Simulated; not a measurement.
Planning a run of the program on LiTaO3 (R3c). The input:

```yaml
crystal:
  lattice:
    - [2.577, 1.4878316437, 4.5943333333]
    - [-2.577, 1.4878316437, 4.5943333333]
    - [0.0, -2.9756632874, 4.5943333333]
  atoms:
    - { symbol: Li, position: [0.2808, 0.2808, 0.2808] }
    - { symbol: Li, position: [0.7808, 0.7808, 0.7808] }
    - { symbol: Ta, position: [0.0009, 0.0009, 0.0009] }
    - { symbol: Ta, position: [0.5009, 0.5009, 0.5009] }
    - { symbol: O, position: [0.11927, 0.3637, 0.72643] }
    - { symbol: O, position: [0.72643, 0.11927, 0.3637] }
    - { symbol: O, position: [0.3637, 0.72643, 0.11927] }
    - { symbol: O, position: [0.22643, 0.8637, 0.61927] }
    - { symbol: O, position: [0.8637, 0.61927, 0.22643] }
    - { symbol: O, position: [0.61927, 0.22643, 0.8637] }
kpoints:
  mp_grid: { grid: [2, 2, 2] }
hamiltonian:
  xc: pbe
  pseudopotentials: { kind: all_electron }
scf:
  occupations: { method: fixed }
gw:
  n_empty_bands: 440
  ecut_chi: 150.0
  qp_bands: [v6, c3]
  qp_kpoints: [[0, 0, 0]]
  screening: { model: contour_deformation }
```

```sh
dft run input.yaml --threads 2 --pin off --max-ram 73728MiB --backend cuda --events-out ev --progress --plain --runs-dir out --devices 1 --max-vram 13GiB
```

Q: How long will it take on 1 × NVIDIA H100 80GB HBM3 (shared by 6 runs) with 2 threads of AMD EPYC 7R13 (Zen 3), shared host, and how much memory?

It took 33 s; on shared hardware allow 16 s to 66 s. Peak host memory was 5.2 GiB. The sizes that set the cost: 52515 plane waves a state, 4 irreducible k points, 540 bands summed, 453 plane waves in the screening and 11 SCF cycles.

The screening grows as filled bands × empty bands × pairs of k points, times the square of the screening basis for the matrix.

[Paths, hosts, dates, memory and timing lines, banners, echoed tables and standing remarks are left out of the program output.]

[Logs are printed without paths, hosts, clocks, repeated set-up lines and the standing remarks that a program may print on its own settings, such as how far it seeks lower states.]

[Runs of the session that timed out or met a known fault of the program may be left out.]

[Cells called generated may have been cut or substituted from an entry of the Crystallography Open Database or the Materials Project.]

[Hosts, paths, dates, database ids (printed as entryN), source tags and the programs' standing remarks are cut or masked in the printed files.]
